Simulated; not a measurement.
**BaLiF3 (Pm-3m):Au_Li, thermodynamic levels from a 80-atom cell**

Aim: at which Fermi levels does Au_Li in BaLiF3 (Pm-3m) change its charge? The model is a cell of 80 host atoms with 1 Li taken out and 1 Au put in.

Program: an electronic-structure code. Level of theory: place-levels on PBEsol runs: charge-transition levels and formation energies with image-charge correction and potential alignment at the atomic sites. Results are calculated unless marked as measured.

In doubt: warnings of the run leave room for a lower electronic state (in some of the runs), so energies may not be the lowest and differences between runs may mislead.

### 1. Set-up

The cell holds 80 atoms: 16 Ba, 15 Li, 48 F and 1 Au. Cell: a = 11.197 Å, b = 11.197 Å, c = 11.197 Å, α = 60.0°, β = 60.0°, γ = 60.0°. It derives from BaLiF3 (space group Pm-3m). Nearest the centre at fractional (0.125, 0.625, 0.625): Au33 at 0.00 Å, F38 at 1.98 Å, F36 at 1.98 Å, F40 at 1.98 Å, F37 at 1.98 Å, F39 at 1.98 Å, F35 at 1.98 Å, Ba21 at 3.43 Å.

Structure file:

```xyz
80
Lattice="0.0000 7.9172 7.9172 7.9172 0.0000 7.9172 7.9172 7.9172 0.0000" Properties=species:S:1:pos:R:3 pbc="T T T"
Ba    0.0000    0.0000    0.0000
Ba    3.9586    3.9586    3.9586
Li    1.9793    1.9793    1.9793
Li    5.9379    5.9379    5.9379
F     3.9586    1.9793    1.9793
F     0.0000    1.9793    1.9793
F     1.9793    1.9793    0.0000
F     1.9793    1.9793    3.9586
F     1.9793    0.0000    1.9793
F     1.9793    3.9586    1.9793
Ba    3.9586    3.9586    0.0000
Ba    7.9172    7.9172    3.9586
Li    5.9379    5.9379    1.9793
Li    9.8965    9.8965    5.9379
F     7.9172    5.9379    1.9793
F     3.9586    5.9379    1.9793
F     5.9379    5.9379    0.0000
F     5.9379    5.9379    3.9586
F     5.9379    3.9586    1.9793
F     5.9379    7.9172    1.9793
Ba    3.9586    0.0000    3.9586
Ba    7.9172    3.9586    7.9172
Li    5.9379    1.9793    5.9379
Li    9.8965    5.9379    9.8965
F     7.9172    1.9793    5.9379
F     3.9586    1.9793    5.9379
F     5.9379    1.9793    3.9586
F     5.9379    1.9793    7.9172
F     5.9379    0.0000    5.9379
F     5.9379    3.9586    5.9379
Ba    7.9172    3.9586    3.9586
Ba   11.8758    7.9172    7.9172
Au    9.8965    5.9379    5.9379
Li   13.8551    9.8965    9.8965
F    11.8758    5.9379    5.9379
F     7.9172    5.9379    5.9379
F     9.8965    5.9379    3.9586
F     9.8965    5.9379    7.9172
F     9.8965    3.9586    5.9379
F     9.8965    7.9172    5.9379
Ba    0.0000    3.9586    3.9586
Ba    3.9586    7.9172    7.9172
Li    1.9793    5.9379    5.9379
Li    5.9379    9.8965    9.8965
F     3.9586    5.9379    5.9379
F     0.0000    5.9379    5.9379
F     1.9793    5.9379    3.9586
F     1.9793    5.9379    7.9172
F     1.9793    3.9586    5.9379
F     1.9793    7.9172    5.9379
Ba    3.9586    7.9172    3.9586
Ba    7.9172   11.8758    7.9172
Li    5.9379    9.8965    5.9379
Li    9.8965   13.8551    9.8965
F     7.9172    9.8965    5.9379
F     3.9586    9.8965    5.9379
F     5.9379    9.8965    3.9586
F     5.9379    9.8965    7.9172
F     5.9379    7.9172    5.9379
F     5.9379   11.8758    5.9379
Ba    3.9586    3.9586    7.9172
Ba    7.9172    7.9172   11.8758
Li    5.9379    5.9379    9.8965
Li    9.8965    9.8965   13.8551
F     7.9172    5.9379    9.8965
F     3.9586    5.9379    9.8965
F     5.9379    5.9379    7.9172
F     5.9379    5.9379   11.8758
F     5.9379    3.9586    9.8965
F     5.9379    7.9172    9.8965
Ba    7.9172    7.9172    7.9172
Ba   11.8758   11.8758   11.8758
Li    9.8965    9.8965    9.8965
Li   13.8551   13.8551   13.8551
F    11.8758    9.8965    9.8965
F     7.9172    9.8965    9.8965
F     9.8965    9.8965    7.9172
F     9.8965    9.8965   11.8758
F     9.8965    7.9172    9.8965
F     9.8965   11.8758    9.8965
```

The host's dielectric constants go in as inputs: 2.69 for the electrons alone, 15.66 with the ions, from a response run on this crystal (DFPT, PBEsol) at that run's own cell.

The cell's shortest repeat is 11.2 Å.

### 2. What was run first

Levels follow from differences of total energies between charge states, each relaxed by itself.

Random displacements of about 0.05 Å break the site symmetry at the start, so that the relaxation can reach a distorted minimum if there is one. Forces are taken at one point at (¼, ¼, ¼). The cell holds 1 electron more than the neutral one, with a uniform background that keeps it neutral on the whole. The electron count is odd, so at least one spin is unpaired; this run locks the moment at 1 μB.

The sampling was tested on the host first: at the k-points planned (1x1x1 shifted 0.25 0.25 0.25) its energy lies 0.005 eV an atom from the dense-mesh value, under the bound of 0.02 eV set for this test; that bounds the host's error, not the defect's.

One state's input; the others differ in charge, spin, start and seed, and in occupations where the table says so.

Input file qm1_M1.relax/input.yaml:

```yaml
crystal:
  lattice:
    - [0.0, 3.95861044, 3.95861044]
    - [3.95861044, 0.0, 3.95861044]
    - [3.95861044, 3.95861044, 0.0]
  atoms:
    - { symbol: Ba, position: [0.0, 0.0, 0.0] }
    - { symbol: Ba, position: [0.5, 0.5, 0.5] }
    - { symbol: Li, position: [0.25, 0.25, 0.25] }
    - { symbol: Li, position: [0.75, 0.75, 0.75] }
    - { symbol: F, position: [0.0, 0.5, 0.5] }
    - { symbol: F, position: [0.5, 0.0, 0.0] }
    - { symbol: F, position: [0.0, 0.0, 0.5] }
    - { symbol: F, position: [0.5, 0.5, 0.0] }
    - { symbol: F, position: [0.0, 0.5, 0.0] }
    - { symbol: F, position: [0.5, 0.0, 0.5] }
  supercell: [2, 2, 2]
  defects: [{ substitution: { at: 32, symbol: Au } }]
total_charge: -1
basis:
  ecutwfc: 420
  xc_grid: 2
hamiltonian:
  xc: pbesol
kpoints:
  mp_grid: { grid: [1, 1, 1], shift: [0.25, 0.25, 0.25] }
magnetization:
  spin_polarized: true
  initial_magnetization: 1
  spin_locking: { lock_magnetization: hard }
scf:
  occupations: { method: fixed }
  max_iter: 80
output:
  forces: true
  charged_corrections: { epsilon: 2.69, static_epsilon: 15.66 }
relax:
  f_tol: 0.02
  max_steps: 80
  random_displacement: { amplitude: 0.05, seed: 8269 }
checkpoint:
  write: "../qm1_M1.relax.run"
  compress: false
  write_wavefunctions: true
  write_every: 100000
```

Launch:

```
dft run input.yaml --threads 4 --pin off --max-ram 7536MiB --backend cpu --events-out ev --progress --plain --runs-dir out
```

Defect states can disperse in a cell of this size, so the energy is taken again at a 2×2×2 shifted mesh, on the relaxed structure.

The run of this state that the levels use, under PBEsol:

Input file qm1_M1.point/input.yaml:

```yaml
crystal:
  checkpoint: "../qm1_M1.relax.run"
  host: checkpoint
total_charge: -1
basis:
  ecutwfc: 420
  xc_grid: 2
hamiltonian:
  xc: pbesol
kpoints:
  mp_grid: { grid: [2, 2, 2], shift: [0.5, 0.5, 0.5] }
magnetization:
  spin_polarized: true
  initial_magnetization: 1
  spin_locking: { lock_magnetization: hard }
scf:
  occupations: { method: fermi_dirac, width: 0.01 }
  max_iter: 80
output:
  forces: true
  eigenvalues: true
  charged_corrections:
    epsilon: 2.69
    static_epsilon: 15.66
    defect_position: [0.125, 0.625, 0.625]
  eigenstates: { localisation: true }
  populations: true
  efg: {}
  band_densities: [{ bands: [v1, v1] }, { bands: [c1, c1] }]
  write_density: true
  write_potential: true
  volumetric_format: npy
checkpoint:
  read: "../qm1_M1.relax.run"
  write: "../qm1_M1.point.run"
  compress: false
  write_wavefunctions: false
  write_every: 100000
```

Relaxations under PBEsol at one point at (¼, ¼, ¼); times on 4 threads of Arm Neoverse V1, shared host:

```
charge  moment (μB)  occupations    outcome  steps  largest displacement against the far atoms (Å)     time
    −1            1        fixed  converged     20                                            0.82   13 min
     0            0        fixed  converged     12                                            0.88  3.6 min
    +1            1        fixed  converged      8                                            0.34  9.1 min
```

Single points under PBEsol at a 2×2×2 shifted mesh; times on 4 threads of Arm Neoverse V1, shared host:

```
charge  moment (μB)  occupations    outcome     time
    −1            1  fermi-dirac  converged  7.7 min
     0            0  fermi-dirac  converged  2.4 min
    +1            1  fermi-dirac  converged  4.6 min
```

Distances (Å) from Au33 to the nearest atoms after relaxation with PBEsol:

| charge | moment (μB) | 1. | 2. | 3. | 4. | 5. | 6. |
| --- | --- | --- | --- | --- | --- | --- | --- |
| −1 | 1 | F 2.29 | F 2.30 | F 2.30 | F 2.72 | F 2.72 | F 2.73 |
| 0 | 0 | F 1.99 | F 1.99 | F 2.45 | F 2.45 | F 2.76 | F 2.80 |
| +1 | 1 | F 2.10 | F 2.10 | F 2.10 | F 2.10 | F 2.31 | F 2.32 |

### 3. place-levels, PBEsol

A charged cell interacts with its images and the background, and its potential has another zero than the host's. place-levels removes the first by a point-charge model, screened by the static dielectric constant since the ions have relaxed around the charge, and the second by comparing potentials at atoms far from the defect.

The host is a run of the defect-free crystal in the same cutoffs, grids and k-points, so that basis and sampling errors cancel in part in the differences. Its band edges come from a run of the primitive cell that searches the zone for them. Chemical potentials are energies per atom of Li (bcc) and Au (fcc), run with the same functional and cutoff.

Input file levels.point.yaml:

```yaml
host:
  run: host.point.run
  levels_from: { run: edges.point.run }
states: [qm1_M1.point.run, q0.point.run, qp1_M1.point.run]
geometry_from:
  qm1_M1.point.run: qm1_M1.relax.run
  q0.point.run: q0.relax.run
  qp1_M1.point.run: qp1_M1.relax.run
chemical_potentials:
  Li:
    energy: -202.99658
    dataset: "<sha256 of the dataset>"
  Au:
    energy: -13007.099302
    dataset: "<sha256 of the dataset>"
epsilon: 2.69
static_epsilon: 15.66
vertical:
  - { from: qm1_M1.point.run, to: qm1_M1.point_neutral.run }
  - { from: qp1_M1.point.run, to: qp1_M1.point_neutral.run }
```

Launch:

```
dft place-levels levels.point.yaml -- --threads 4 --pin off --max-ram 7536MiB
```

Numbers of over 12 decimals in the logs are rounded to 6 here.

The log of the run:

```text
[... repeated set-up lines and file paths are left out, and long positions are rounded to six places ...]
(+1/0) 2.309 eV above the valence edge, 4.307 eV under the conduction edge
(0/-1) 5.389 eV above the valence edge, 1.228 eV under the conduction edge
formation energy of charge +1: +5.459 eV with the Fermi level at the valence edge
formation energy of charge 0: +7.769 eV with the Fermi level at the valence edge
formation energy of charge -1: +13.157 eV with the Fermi level at the valence edge
vertical -1 to 0: no energy, since no alignment is typed
  the change from vertical[0].from (qm1_M1.point.run) to vertical[0].to (qm1_M1.point_neutral.run): by its potential at epsilon 2.69 it stands at 0.169 0.670 0.667, with an rms radius of about 1.9 Å (1.1 1.1 1.1 Å across the planes of the cell's vectors); [...]
vertical +1 to 0: no energy, since no alignment is typed
  the change from vertical[1].from (qp1_M1.point.run) to vertical[1].to (qp1_M1.point_neutral.run): by its potential at epsilon 2.69 it stands at 0.126 0.625 0.625, with an rms radius of about 1.4 Å (0.8 0.8 0.8 Å across the planes of the cell's vectors); [...]
  edges by pbesol of host.levels_from (edges.point.run), its mesh sampled to repeats of 27.71 Å (the valence edge +0.014 eV and the conduction edge -0.190 eV from those of the host's own run), gap 6.617 eV; the host is sampled to repeats of 22.39 Å
  the defect's cells are sampled to repeats of 22.39 Å, like sampling
  charge +1: -148422.3845 eV with its correction of +0.476 eV, at epsilon 15.66, aligned at sites: +0.3430 eV, mean over 35 atomic sites at or beyond 5.60 Å from the defect at [0.1250, 0.6250, 0.6250], with +0.000000 for the charge's moments and without [...]
  charge 0: +0.000 eV for its dipole among its images, +0.000 omitted
  charge -1: -148404.5898 eV with its correction of -0.133 eV, at epsilon 15.66, aligned at sites: +0.2660 eV, mean over 35 atomic sites at or beyond 5.60 Å from the defect at [0.1250, 0.6250, 0.6250], with +0.000000 for the charge's moments and without [...]
  of states[2] (qp1_M1.point.run): its alignment with the host at atomic sites is doubtful: the mean over the far sites moves by +0.0924 eV from their farther parts to their nearer, more than 0.05 eV. [...]
  of states[1] (q0.point.run): its alignment with the host at atomic sites is doubtful: the mean over the far sites moves by +0.0809 eV from their farther parts to their nearer, more than 0.05 eV. [...]
  of states[0] (qm1_M1.point.run): its alignment with the host at atomic sites is doubtful: the mean over the far sites moves by +0.0616 eV from their farther parts to their nearer, more than 0.05 eV. [...]
  of vertical[1].from (qp1_M1.point.run): of the run under geometry_from: earlier_solves_read_negative
```

Wall time 0.44 s (4 threads of Arm Neoverse V1, shared host).

Levels between the charges placed, in eV above the valence top:

```
        gap (eV)  (+1/0)  (0/−1)
PBEsol      6.62    2.31    5.39
```

Corrections by state:

```
charge  moment (μB)  image terms and alignment (eV)  band filling (eV)  ε used  over the lowest of its charge, as the program ranks them, band filling apart (eV)
    +1          1.0                           0.476                  -   15.66                                                                              0.000
     0          0.0                           0.000                  -       -                                                                              0.000
    −1          1.0                          -0.133                  -   15.66                                                                              0.000
```

The charged structures listed were also run neutral, and place-levels reads from each pair, by the potential or the spins, how wide the charge is by which they differ; that can be the carrier of either run.

```
charge  rms radius (Å)  spread where it is widest against the cell (Å)  wide from (Å)  reading
    +1             1.4                                            0.80           1.58   narrow
    −1             1.9                                            1.11           1.58   narrow
```

The neutral runs of these pairs need not share the spin of the lowest neutral state, and very wide values only mean spread over the cell.

From the program's caveats on the states, each cut to its opening words:

- charge +1 (1 μB): its alignment with the host at atomic sites is doubtful: the mean over the far sites moves by +0.0924 eV from their farther parts to their nearer, more than [...]
- charge 0: its alignment with the host at atomic sites is doubtful: the mean over the far sites moves by +0.0809 eV from their farther parts to their nearer, more than [...]
- charge 0: its displacements don't fall off away from the defect: farther atoms stand 0.037 Å off the host's places
- charge −1 (1 μB): its alignment with the host at atomic sites is doubtful: the mean over the far sites moves by +0.0616 eV from their farther parts to their nearer, more than [...]

Chemical potentials of the elements' reference phases, run alike. Formation energy by charge state (elemental references; gap 6.62 eV):

| charge | at valence top (eV) | at conduction bottom (eV) | correction included (eV) |
| --- | --- | --- | --- |
| +1 | 5.46 | 12.08 | 0.48 |
| 0 | 7.77 | 7.77 | 0.00 |
| −1 | 13.16 | 6.54 | -0.13 |

Fermi level (eV), lowest formation energy (eV) and a bar from the least value:
```
     0.00       5.46 
     0.60       6.06 ########
     1.20       6.66 ################
     1.80       7.26 #######################
     2.40       7.77 ##############################
     3.01       7.77 ##############################
     3.61       7.77 ##############################
     4.21       7.77 ##############################
     4.81       7.77 ##############################
     5.41       7.74 ##############################
     6.02       7.14 ######################
     6.62       6.54 ##############
```

### 4. The same at the relaxations' own k-points

The relaxations' own energies give the levels at their sampling, for comparison.

Input file levels.relax_mesh.yaml:

```yaml
host:
  run: host.relax.run
  levels_from: { run: edges.relax.run }
states: [qm1_M1.relax.run, q0.relax.run, qp1_M1.relax.run]
chemical_potentials:
  Li:
    energy: -202.99658
    dataset: "<sha256 of the dataset>"
  Au:
    energy: -13007.099302
    dataset: "<sha256 of the dataset>"
```

Launch:

```
dft place-levels levels.relax_mesh.yaml -- --threads 4 --pin off --max-ram 7536MiB
```

The log of the run:

```text
(+1/0) 2.287 eV above the valence edge, 4.330 eV under the conduction edge
(0/-1) 5.352 eV above the valence edge, 1.265 eV under the conduction edge
formation energy of charge +1: +5.444 eV with the Fermi level at the valence edge
formation energy of charge 0: +7.731 eV with the Fermi level at the valence edge
formation energy of charge -1: +13.083 eV with the Fermi level at the valence edge
  edges by pbesol of host.levels_from (edges.relax.run), its mesh sampled to repeats of 27.71 Å (the valence edge +0.003 eV and the conduction edge -0.189 eV from those of the host's own run), gap 6.617 eV; the host is sampled to repeats of 11.20 Å
[... the lines on each state left out ...]
```

Wall time 0.16 s (4 threads).

Levels between neighbouring charges, in eV above the valence top:

```
                        gap (eV)  (+1/0)  (0/−1)
one point at (¼, ¼, ¼)      6.62    2.29    5.35
  a 2×2×2 shifted mesh      6.62    2.31    5.39
```

Going from one point at (¼, ¼, ¼) to a 2×2×2 shifted mesh moves the levels that carry no band-filling term by up to 0.04 eV and formation energies against the elements by up to 0.07 eV.

### 5. A changed set-up

In this try the input is made faulty on purpose, to show what that does.

Another version of the file is tried.

levels.try0.yaml is levels.point.yaml with these lines changed:

```diff
-states: [qm1_M1.point.run, q0.point.run, qp1_M1.point.run]
+states: [qm1_M1.relax.run, q0.point.run, qp1_M1.point.run]
-  qm1_M1.point.run: qm1_M1.relax.run
```

Launch:

```
dft place-levels levels.try0.yaml -- --threads 4 --pin off --max-ram 7536MiB
```

The log of the run:

```text
Error: states: the states of charge -1 and +0 were not made alike: the mesh or its shifts (kpoints.further_shifts), scf.occupations
```

Elapsed: 0.34 s, on 4 threads of Arm Neoverse V1, shared host.

The change: a state from another k-mesh.

The command refused this file.

### 6. Outcome

- gap of the host: 6.62 eV (PBEsol)
- level (plus 1/0): 2.31 eV above the valence top
- level (0/minus 1): 5.39 eV above the valence top
- lowest of the charges placed, just above the valence top (0.02 eV): +1
- lowest of the charges placed, just below the conduction bottom (0.02 eV): −1
- lowest formation energy at mid-gap of the charges run, elemental references: 7.77 eV

In words: Of the charges placed (−1, 0 and +1), the lowest changes at 2.31 eV (+1/0) and 5.39 eV (0/−1) above the valence top, in a gap of 6.62 eV. Charges above +1 and below −1 were not placed, so these runs say nothing of levels that involve them. States placed: +1 at 1 μB; 0 at 0 μB; −1 at 1 μB. Other spin states or structures, where not listed, weren't placed. At charge −1 and 0 the atom put in ends up to 0.9 Å from its starting place, so the name tells the start alone and the levels can join different sites. Au is taken at its element; compounds, which aren't counted here, bound the chemical potentials and would shift these formation energies. Going from one point at (¼, ¼, ¼) to a 2×2×2 shifted mesh moves the levels that carry no band-filling term by up to 0.04 eV and formation energies against the elements by up to 0.07 eV. The program doubts the alignment of potentials for at least one state, a sign that the cell is small. What this leaves open: PBEsol makes the gap too small and tends to spread out bound carriers; where a gas molecule sets a chemical potential or the host's formation energy, its binding is uncorrected; spin–orbit coupling, which can matter with heavy atoms, is left out.

[Logs are printed without paths, hosts, clocks, repeated set-up lines and the standing remarks that a program may print on its own settings, such as how far it seeks lower states.]

[Hosts, paths, dates, database ids (printed as entryN), source tags and the programs' standing remarks are cut or masked in the printed files.]

[Where a table of states has a column of steps, it counts the stored structures, which are thinned; the runs took as many ionic steps or more.]

[A defect's name tells the site on which it was built; relaxed atoms can leave that site.]

[For some hosts the program warned that the k-mesh of the response run may be too coarse for force constants and the static dielectric constant; such warnings are not shown here.]
